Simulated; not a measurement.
# The valence band of Tm as photoemission sees it, part 2 of 2

Wanted: projected DOS of Tm, weighted into photoemission and X-ray emission spectra, at several levels of theory.

DFT, PBE, plane-wave PAW, default files, scalar-relativistic (the session's first sound run).

So far, absolute magnetization (μB): step 2 (self-consistent run, DOS and bands, PBE) 2.87; step 3 (with spin–orbit coupling, PBE spin-orbit) 2.35.

In doubt: a part-filled 4f shell, where there is one, can sit in one of many states, so energies may not be the lowest and differences between runs may mislead; derivatives with an open 4f shell can jump between states, which bears on forces and vibrations.

## (5) With a Hubbard U

This step: DFT, PBE+U, plane-wave PAW, default files, scalar-relativistic.

Semilocal functionals spread d and f electrons too much; a Hubbard U localises them.

input.yaml

```yaml
crystal:
  lattice:
    - [3.5375, 0.0, 0.0]
    - [-1.76875, 3.0635648659, 0.0]
    - [0.0, 0.0, 5.5546]
  atoms:
    - { symbol: Tm, position: [0.6666666667, 0.3333333333, 0.75], spin: 2.0 }
    - { symbol: Tm, position: [0.3333333333, 0.6666666667, 0.25], spin: 2.0 }
magnetization:
  spin_polarized: true
kpoints:
  mp_grid: { grid: [12, 12, 8] }
  band_path:
    path:
      - [[0.0, 0.0, 0.0], [0.5, 0.0, 0.0], [0.333333, 0.333333, 0.0], [0.0, 0.0, 0.0], [0.0, 0.0, 0.5], [0.5, 0.0, 0.5], [0.333333, 0.333333, 0.5], [0.0, 0.0, 0.5]]
      - [[0.5, 0.0, 0.5], [0.5, 0.0, 0.0]]
      - [[0.333333, 0.333333, 0.5], [0.333333, 0.333333, 0.0]]
    npoints: 10
scf:
  occupations: { method: fermi_dirac, width: 0.05 }
  n_extra_bands: 8
hamiltonian:
  xc: pbe
  pseudopotentials: { kind: paw }
  hubbard: [{ species: Tm, l: f, u_eff: 6 }]
output:
  forces: true
  stress: true
  dos:
    projected: true
    de: 0.05
    e_range: [-30, 12]
    nscf_kmesh: { grid: [24, 24, 12] }
  fatbands: true
```

The run is started by

```bash
$ dft run input.yaml --threads 2 --pin off --max-ram 4096MiB --backend cpu --events-out ev --progress --plain --runs-dir out
```

The job ended after 13 min (2 threads of Arm Neoverse V1, shared host; peak memory 2.6 GiB; 25 min of CPU time).

Numbers from this step:

- free energy: -25821.9431 eV
- energy at zero smearing: -25821.9354 eV
- smearing term TS: 0.01532 eV
- Fermi energy: 12.43 eV
- magnetization: 2.133 μB
- absolute magnetization: 2.209 μB
- site moments: 1.042, 1.042 μB
- symmetry operations: 4
- pressure: 7.906 GPa
- share of occupied states in no projected shell: 6.00e-4 of the occupied states in the window
- DOS at the Fermi level: 1.782 states/eV/cell

The electronic bands at the labelled points (eV, zero at the Fermi level; # counts the bands kept):

| point | up #15 | up #16 | up #17 | up #18 | down #13 | down #14 | down #15 | down #16 |
| --- | --- | --- | --- | --- | --- | --- | --- | --- |
| Γ | -2.06 | -1.62 | 1.43 | 3.09 | -1.35 | -1.32 | 1.65 | 3.18 |
| halfway | -2.10 | -0.37 | 0.49 | 1.29 | -1.35 | -0.36 | 0.69 | 1.38 |
| M | -1.50 | -0.73 | -0.28 | 0.49 | -1.26 | -0.63 | -0.10 | 0.56 |
| halfway | -1.05 | -0.34 | -0.19 | 0.33 | -0.94 | -0.22 | -0.02 | 0.38 |
| K | -0.16 | -0.15 | -0.11 | 0.03 | -0.11 | -0.11 | 0.06 | 0.17 |
| halfway | -2.11 | 0.02 | 0.35 | 0.94 | -1.34 | 0.02 | 0.54 | 1.04 |
| Γ | -2.06 | -1.62 | 1.43 | 3.09 | -1.35 | -1.32 | 1.65 | 3.18 |
| halfway | -2.08 | -2.06 | 1.45 | 2.90 | -1.35 | -1.32 | 1.59 | 3.00 |
| A | -2.07 | -2.07 | 2.08 | 2.08 | -1.33 | -1.33 | 2.13 | 2.13 |
| halfway | -2.13 | -2.12 | 1.29 | 1.32 | -1.38 | -1.37 | 1.39 | 1.39 |
| L | -1.45 | -1.42 | 0.89 | 0.92 | -1.23 | -1.22 | 0.96 | 0.97 |
| halfway | -0.95 | -0.91 | 1.07 | 1.09 | -0.80 | -0.77 | 1.14 | 1.14 |
| H | 0.17 | 0.17 | 0.21 | 0.21 | 0.26 | 0.26 | 0.36 | 0.36 |
| halfway | -2.00 | -1.94 | 1.18 | 1.22 | -1.37 | -1.36 | 1.28 | 1.29 |
| A | -2.07 | -2.07 | 2.08 | 2.08 | -1.33 | -1.33 | 2.13 | 2.13 |
| jump to L | -1.45 | -1.42 | 0.89 | 0.92 | -1.23 | -1.22 | 0.96 | 0.97 |
| halfway | -1.65 | -0.90 | 0.32 | 0.54 | -1.34 | -0.75 | 0.46 | 0.58 |
| M | -1.50 | -0.73 | -0.28 | 0.49 | -1.26 | -0.63 | -0.10 | 0.56 |
| jump to H | 0.17 | 0.17 | 0.21 | 0.21 | 0.26 | 0.26 | 0.36 | 0.36 |
| halfway | -0.01 | -0.01 | 0.03 | 0.11 | 0.05 | 0.06 | 0.20 | 0.24 |
| K | -0.16 | -0.15 | -0.11 | 0.03 | -0.11 | -0.11 | 0.06 | 0.17 |

Of the projections kept (Tm s, Tm d, Tm f, not projected), the largest for each band there; the rest of the weight can lie on other orbitals:

```csv
point,up #15,up #16,up #17,up #18,down #13,down #14,down #15,down #16
Γ,Tm f 1.00,Tm d 0.80,not projected 0.99,Tm d 1.00,Tm f 1.00,Tm f 1.00,not projected 0.98,Tm d 1.00
M,Tm d 0.71,Tm d 0.87,Tm d 0.97,Tm d 0.69,Tm f 0.61,Tm d 0.87,Tm d 0.97,Tm d 0.67
K,Tm d 0.84,Tm d 0.84,Tm d 0.99,Tm d 0.93,Tm d 0.84,Tm d 0.84,Tm d 0.98,Tm d 0.93
Γ,Tm f 1.00,Tm d 0.80,not projected 0.99,Tm d 1.00,Tm f 1.00,Tm f 1.00,not projected 0.98,Tm d 1.00
A,Tm f 1.00,Tm f 1.00,Tm d 0.62,Tm d 0.62,Tm f 1.00,Tm f 1.00,Tm d 0.60,Tm d 0.60
L,Tm d 0.85,Tm d 0.85,Tm d 0.84,Tm d 0.83,Tm d 0.53,Tm d 0.47,Tm d 0.84,Tm d 0.84
```

Maxima picked by a test of local sharpness, so broad peaks and shoulders can be missing; peaks within 0.45 eV of a curve's cut are left out. Valence peaks, by row:

```
photon energy (eV)  binding energy (eV)  height (% of the maximum within 13 eV)  main shell  its share (%)
              21.2                  3.4                                   22.01       Tm 4f          65.35
              21.2                  2.2                                   97.44       Tm 4f          70.89
              21.2                  1.9                                   92.56       Tm 4f          59.49
              21.2                  1.4                                     100       Tm 5d          54.63
              21.2                  0.2                                   78.31       Tm 5d          98.91
               150                  3.4                                   20.81       Tm 4f          99.96
               150                 2.25                                     100       Tm 4f          99.98
               150                  1.9                                   79.67       Tm 4f          99.97
               150                  1.4                                    65.3       Tm 4f          99.96
              1487                22.45                                   10.57       Tm 5p           99.4
              1487                  3.4                                   20.84       Tm 4f          99.62
              1487                 2.25                                     100       Tm 4f          99.79
              1487                  1.9                                   79.76       Tm 4f          99.66
              1487                  1.4                                   65.53       Tm 4f          99.42
              5415                22.45                                   111.8       Tm 5p          99.77
              5415                  3.4                                   21.14       Tm 4f          97.15
              5415                 2.25                                     100       Tm 4f          98.72
              5415                  1.9                                   80.21       Tm 4f          98.04
              5415                  1.4                                   66.51       Tm 4f          96.91
              9252                22.45                                   313.2       Tm 5p          99.84
              9252                  3.4                                   21.81       Tm 4f          92.55
              9252                 2.25                                     100       Tm 4f          97.04
              9252                  1.9                                   80.79       Tm 4f          95.68
              9252                  1.4                                   67.67       Tm 4f          93.62
```

Spectra as before, but with a recipe of its own (widths, and in some runs the light), which changes peak heights and what is resolved: Gaussian 0.1 eV, Lorentzian 0.1 eV plus 0.03 times the binding energy, unpolarised light, analyser at 45°, Fermi edge at 300 K; some photon energies differ too.

Side by side:

| quantity | this run | base run | difference |
| --- | --- | --- | --- |
| DOS at the Fermi level (states/eV/cell) | 1.7817 | 24.684 | -22.9 |

## (6) With r²SCAN

This step: DFT, r2SCAN, plane-wave PAW, default files, scalar-relativistic.

The run is repeated with r²SCAN on the same cell, to see how much the levels hang on the functional.

Changes to input.yaml since step 5:

```diff
@@ -22,5 +22,4 @@
 hamiltonian:
-  xc: pbe
+  xc: r2scan
   pseudopotentials: { kind: paw }
-  hubbard: [{ species: Tm, l: f, u_eff: 6 }]
 output:
```

Run time: 3.2 min. Hardware: 2 threads; peak memory 1.1 GiB.

The run was cut off at the time limit after its SCF cycle had converged; no result of it is taken.

## (7) Results

- least gap on the mesh and the path: under 0.05 eV or none
- strongest listed peak within 13 eV of the zero, at 1486.7 eV: 1.1 eV binding, mostly Tm 4f
- strongest listed peak within 13 eV of the zero, at 21.2 eV: 0.5 eV binding, mostly Tm 4f
- Tm 4f centre of the filled part: -0.92 eV (12.7 states an atom)
- PBE (6.4 min on 2 threads): no clear gap, highest Al Kα peak within 13 eV at 1.1 eV (Tm 4f)
- spin–orbit (13 min on 2 threads): no clear gap, highest Al Kα peak within 13 eV at 0.7 eV (Tm 4f)
- +U (13 min on 2 threads): no clear gap, highest Al Kα peak within 13 eV at 2.2 eV (Tm 4f)

Tm is without a gap at the base level, and its valence spectrum changes with photon energy as the shells' cross sections do. At 21.2 eV the valence spectrum has its highest listed peaks within 10.8 eV at 0.1 eV (Tm 5d), 0.5 eV (Tm 4f), 1.1 eV (Tm 4f) and 1.6 eV (mixed, Tm 4f leading). At 1486.7 eV the valence spectrum has its highest listed peaks within 13 eV at 0.1 eV (Tm 4f), 0.5 eV (Tm 4f), 1.1 eV (Tm 4f) and 1.6 eV (Tm 4f). The shell named is the one with most of the intensity, cross sections included, not always the one with most states there. At 21.2 eV the area is led by Tm 5d (69 %), at 8047.8 eV by Tm 5p (80 %), a shell that the model's window at 21.2 eV leaves out. These are Kohn–Sham levels; self-energy shifts and satellites are missing. Each run has its own recipe for the spectra (widths, photon energies, in some runs the light), so peak heights and places can differ between runs for that reason too. The state is magnetic, reached from one typed start. Band theory can't give the multiplets or the screened and unscreened peaks that open f shells show in photoemission, so the f part is a rough guide.

[Logs are printed without paths, hosts, clocks, repeated set-up lines and the standing remarks that a program may print on its own settings, such as how far it seeks lower states.]

[Hosts, paths, dates, database ids (printed as entryN), source tags and the programs' standing remarks are cut or masked in the printed files.]

[Maps of the electrostatic potential energy from the program leave out the sawtooth potential of an applied field or a dipole correction, so their vacuum need not be flat; work functions include it.]

[Peak lists hold at most the 14 tallest peaks of each spectrum; further lines can be left out.]
